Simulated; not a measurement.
# Magnetic state of CaCo2As2 from several starts

Wanted: the moments of CaCo2As2 and the energy of each order that was tried.

Method: PBEsol; plane-wave spin-polarised DFT, collinear, default PAW files, self-consistent single point.

Most raw output is cut from this account.

In doubt: warnings of the run leave room for a lower electronic state (step 5), so energies may not be the lowest and differences between runs may mislead.

## (1) Set-up

It takes space group I4/mmm (No. 139, tetragonal). Conventional cell: a = 4.009 Å, b = 4.009 Å, c = 10.094 Å, α = 90.00°, β = 90.00°, γ = 90.00°. Nearest to Ca lie 10 As at 3.15 to 3.67 Å and 8 Co at 3.22 Å. Co has 4 As at 2.31 Å and 4 Co at 2.83 Å and 4 Ca at 3.22 Å nearest. Nearest to As lie 4 Co at 2.31 Å and 5 As at 2.76 to 3.64 Å and 5 Ca at 3.15 to 3.67 Å. Farther neighbours are not listed.

## (2) Start 1: ferro ++

The first start has every moment pointing the same way.

Input file input.yaml:

```yaml
crystal:
  lattice:
    - [-2.0043614094, 2.0043614094, 5.0470084001]
    - [2.0043614094, -2.0043614094, 5.0470084001]
    - [2.0043614094, 2.0043614094, -5.0470084001]
  atoms:
    - { symbol: Ca, position: [0.0, 0.0, 0.0] }
    - { symbol: Co, position: [0.75, 0.25, 0.5], spin: 2.0 }
    - { symbol: Co, position: [0.25, 0.75, 0.5], spin: 2.0 }
    - { symbol: As, position: [0.36348384, 0.36348384, 0.0] }
    - { symbol: As, position: [0.63651616, 0.63651616, 0.0] }
magnetization:
  spin_polarized: true
kpoints:
  mp_grid: { grid: [14, 14, 14] }
hamiltonian:
  xc: pbesol
scf:
  occupations: { method: fermi_dirac, width: 0.1 }
  lower_state_search: "off"
checkpoint:
  write: ground.run
  compress: false
  write_wavefunctions: false
  write_every: 100000
```

Command:

```console
$ dft run input.yaml --threads 4 --pin off --max-ram 15360MiB --backend cpu --events-out ev --progress --plain --runs-dir out
```

It took 44 s on 4 threads of Arm Neoverse V2, shared host; peak memory 1.3 GiB; 2.8 min of CPU time.

Site moment by atom:

| atom | site moment (μB) |
| --- | --- |
| Ca1 | 0.008 |
| Co2 | 0.621 |
| Co3 | 0.621 |
| As4 | 0.005 |
| As5 | 0.005 |

The run ends ferromagnetic, with moments up to 0.621 μB.

## (3) Run 2 (antiferro q=(0,1/2,0) +−+−)

Wavevectors q are in fractions of the reciprocal vectors of the first cell as typed.

Opposed moments come next; the k mesh has the same density, so that energies compare.

This order needs a doubled cell of 10 atoms.

input.yaml, the sections that differ from step 2:

```yaml
crystal:
  lattice:
    - [-2.0043614094, 2.0043614094, 5.0470084001]
    - [4.0087228188, -4.0087228188, 10.0940168002]
    - [2.0043614094, 2.0043614094, -5.0470084001]
  atoms:
    - { symbol: Ca, position: [0.0, 0.0, 0.0] }
    - { symbol: Ca, position: [0.0, 0.5, 0.0] }
    - { symbol: Co, position: [0.75, 0.125, 0.5], spin: 2.0 }
    - { symbol: Co, position: [0.75, 0.625, 0.5], spin: -2.0 }
    - { symbol: Co, position: [0.25, 0.375, 0.5], spin: 2.0 }
    - { symbol: Co, position: [0.25, 0.875, 0.5], spin: -2.0 }
    - { symbol: As, position: [0.36348384, 0.18174192, 0.0] }
    - { symbol: As, position: [0.36348384, 0.68174192, 0.0] }
    - { symbol: As, position: [0.63651616, 0.31825808, 0.0] }
    - { symbol: As, position: [0.63651616, 0.81825808, 0.0] }
kpoints:
  mp_grid: { grid: [14, 7, 14] }
output:
  write_density: true
  write_potential: true
  elf: true
  volumetric_format: npy
# magnetization, hamiltonian, scf, checkpoint: as in step 2
```

Wall time 3.8 min (4 threads); peak memory 5.2 GiB; 15 min of CPU time.

The site moment vanishes on all atoms.

The run ends non-magnetic by the rule used here (no moment over 0.15 μB; the largest is 0.000), 9.70 meV an atom above the first run in free energy.

## (4) Order 3, typed as antiferro q=(0,0,1/2) +−+−

A self-consistent run from these starting moments shows which magnetic state they lead to.

The cell is doubled to 10 atoms to hold this order.

This run holds the same structure in another cell (b 11.577 → 5.789 Å, c 5.789 → 11.577 Å).

input.yaml, the sections that differ from step 3:

```yaml
crystal:
  lattice:
    - [-2.0043614094, 2.0043614094, 5.0470084001]
    - [2.0043614094, -2.0043614094, 5.0470084001]
    - [4.0087228188, 4.0087228188, -10.0940168002]
  atoms:
    - { symbol: Ca, position: [0.0, 0.0, 0.0] }
    - { symbol: Ca, position: [0.0, 0.0, 0.5] }
    - { symbol: Co, position: [0.75, 0.25, 0.25], spin: 2.0 }
    - { symbol: Co, position: [0.75, 0.25, 0.75], spin: -2.0 }
    - { symbol: Co, position: [0.25, 0.75, 0.25], spin: 2.0 }
    - { symbol: Co, position: [0.25, 0.75, 0.75], spin: -2.0 }
    - { symbol: As, position: [0.36348384, 0.36348384, 0.0] }
    - { symbol: As, position: [0.36348384, 0.36348384, 0.5] }
    - { symbol: As, position: [0.63651616, 0.63651616, 0.0] }
    - { symbol: As, position: [0.63651616, 0.63651616, 0.5] }
kpoints:
  mp_grid: { grid: [14, 14, 7] }
# magnetization, hamiltonian, scf, checkpoint: as in step 3
# output: removed
```

It took 1.8 min on 4 threads; peak memory 3.4 GiB.

Site moment by atom:

| atom | site moment (μB) |
| --- | --- |
| Ca1 | 0.000 |
| Ca2 | 0.000 |
| Co3 | 0.388 |
| Co4 | -0.388 |
| Co5 | 0.388 |
| Co6 | -0.388 |
| As7 | 0.000 |
| As8 | 0.000 |
| As9 | 0.000 |
| As10 | 0.000 |

The run ends antiferromagnetic, with moments up to 0.388 μB, 8.26 meV an atom above the first run in free energy.

## (5) Order 4, typed as antiferro +−

The density is converged from the given moments; the state reached depends on that start.

input.yaml, the sections that differ from step 4:

```yaml
crystal:
  lattice:
    - [-2.0043614094, 2.0043614094, 5.0470084001]
    - [2.0043614094, -2.0043614094, 5.0470084001]
    - [2.0043614094, 2.0043614094, -5.0470084001]
  atoms:
    - { symbol: Ca, position: [0.0, 0.0, 0.0] }
    - { symbol: Co, position: [0.75, 0.25, 0.5], spin: 2.0 }
    - { symbol: Co, position: [0.25, 0.75, 0.5], spin: -2.0 }
    - { symbol: As, position: [0.36348384, 0.36348384, 0.0] }
    - { symbol: As, position: [0.63651616, 0.63651616, 0.0] }
kpoints:
  mp_grid: { grid: [14, 14, 14] }
# magnetization, hamiltonian, scf, checkpoint: as in step 4
```

Elapsed: 1.9 min, on 4 threads; peak memory 1.3 GiB.

The run ends non-magnetic by the rule used here (no moment over 0.15 μB; the largest is 0.000), 9.71 meV an atom above the first run in free energy.

## (6) Start 5: antiferro q=(1/2,1/2,1/2) +−−+

This order needs a doubled cell of 10 atoms.

input.yaml, the sections that differ from step 5:

```yaml
crystal:
  lattice:
    - [-4.0087228188, 4.0087228188, 10.0940168002]
    - [0.0, 0.0, 10.0940168002]
    - [0.0, 4.0087228188, 0.0]
  atoms:
    - { symbol: Ca, position: [0.0, 0.0, 0.0] }
    - { symbol: Ca, position: [0.5, 0.0, 0.0] }
    - { symbol: Co, position: [0.0, 0.25, 0.5], spin: 2.0 }
    - { symbol: Co, position: [0.5, 0.25, 0.5], spin: -2.0 }
    - { symbol: Co, position: [0.5, 0.75, 0.5], spin: -2.0 }
    - { symbol: Co, position: [0.0, 0.75, 0.5], spin: 2.0 }
    - { symbol: As, position: [0.0, 0.36348384, 0.0] }
    - { symbol: As, position: [0.5, 0.36348384, 0.0] }
    - { symbol: As, position: [0.0, 0.63651616, 0.0] }
    - { symbol: As, position: [0.5, 0.63651616, 0.0] }
kpoints:
  mp_grid: { grid: [7, 14, 14] }
# magnetization, hamiltonian, scf, checkpoint: as in step 5
```

Run time: 72 s. Hardware: 4 threads; peak memory 2.5 GiB.

The run ends non-magnetic by the rule used here (no moment over 0.15 μB; the largest is 0.000), 9.71 meV an atom above the first run in free energy.

## (7) Run 6 (antiferro q=(0,0,1/2) +−−+)

This order needs a doubled cell of 10 atoms.

input.yaml, the sections that differ from step 6:

```yaml
crystal:
  lattice:
    - [-2.0043614094, 2.0043614094, 5.0470084001]
    - [2.0043614094, -2.0043614094, 5.0470084001]
    - [4.0087228188, 4.0087228188, -10.0940168002]
  atoms:
    - { symbol: Ca, position: [0.0, 0.0, 0.0] }
    - { symbol: Ca, position: [0.0, 0.0, 0.5] }
    - { symbol: Co, position: [0.75, 0.25, 0.25], spin: 2.0 }
    - { symbol: Co, position: [0.75, 0.25, 0.75], spin: -2.0 }
    - { symbol: Co, position: [0.25, 0.75, 0.25], spin: -2.0 }
    - { symbol: Co, position: [0.25, 0.75, 0.75], spin: 2.0 }
    - { symbol: As, position: [0.36348384, 0.36348384, 0.0] }
    - { symbol: As, position: [0.36348384, 0.36348384, 0.5] }
    - { symbol: As, position: [0.63651616, 0.63651616, 0.0] }
    - { symbol: As, position: [0.63651616, 0.63651616, 0.5] }
kpoints:
  mp_grid: { grid: [14, 14, 7] }
# magnetization, hamiltonian, scf, checkpoint: as in step 6
```

The job ended after 1.9 min (4 threads; peak memory 3.4 GiB).

The run ends antiferromagnetic, with moments up to 0.389 μB, 8.23 meV an atom above the first run in free energy.

## (8) Energies of the orders

Lowest of the starts tried; no proof of the ground state; «order kept» is no where a typed moment turned over or fell under 0.15 μB. Ranking, by row:

| typed order | final state | order kept | energy over the lowest (meV an atom) | energy (meV a magnetic atom) | largest moment (μB) | net moment (μB a cell) | atoms |
| --- | --- | --- | --- | --- | --- | --- | --- |
| ferro ++ | ferromagnetic | yes | 0 | 0 | 0.621 | 1.27 | 5 |
| antiferro q=(0,0,1/2) +--+ | antiferromagnetic | yes | 8.232 | 20.58 | 0.389 | 0 | 10 |
| antiferro q=(0,0,1/2) +-+- | antiferromagnetic | yes | 8.261 | 20.65 | 0.388 | 0 | 10 |
| antiferro q=(0,1/2,0) +-+- | non-magnetic | no | 9.704 | 24.26 | 0 | 0 | 10 |
| antiferro q=(1/2,1/2,1/2) +--+ | non-magnetic | no | 9.705 | 24.26 | 0 | 0 | 10 |
| antiferro +- | non-magnetic | no | 9.706 | 24.27 | 0 | 0 | 5 |

## (9) Results

| Quantity | Value |
| --- | --- |
| lowest state found | ferromagnetic (typed ferro ++) |
| largest site moment in that state | 0.621 μB |
| net moment a cell in that state | 1.27 μB |
| next state | antiferromagnetic, 20.6 meV a magnetic atom higher |

In words: Of the runs that finished, the ferromagnetic state from the start «ferro ++» lies lowest, with moments up to 0.621 μB, 21 meV a magnetic atom below the next, an antiferromagnetic state. 3 of 6 starts lost or turned typed moments, so their energies belong to the state reached, not the one typed. These are free energies at a smearing of 0.1 eV; extrapolated to zero width the step to the next state is 32.3 meV a magnetic atom.

**Limits.** Only free energies at a smearing of 0.1 eV are compared; with states at the Fermi level the differences shift at zero width. Only 4 distinct end states were reached, which is no proof of the ground state: further patterns and wavevectors are not in the ranking. The cell is a computed entry of a database, at its computed volume; whether it is the phase that this substance takes at low temperature was not checked, so the results belong to this structure alone. The program's own search for lower states was off in the run that this rests on.

[Logs and program files are shortened in this print: banners, set-up blocks, solver, clock and traceback lines can be left out without a mark of their own.]

[Logs are printed without paths, hosts, clocks, repeated set-up lines and the standing remarks that a program may print on its own settings, such as how far it seeks lower states.]

[Hosts, paths, dates, database ids (printed as entryN), source tags and the programs' standing remarks are cut or masked in the printed files.]

[Where a cell is said to come from a database of computed structures, the database is the Materials Project.]
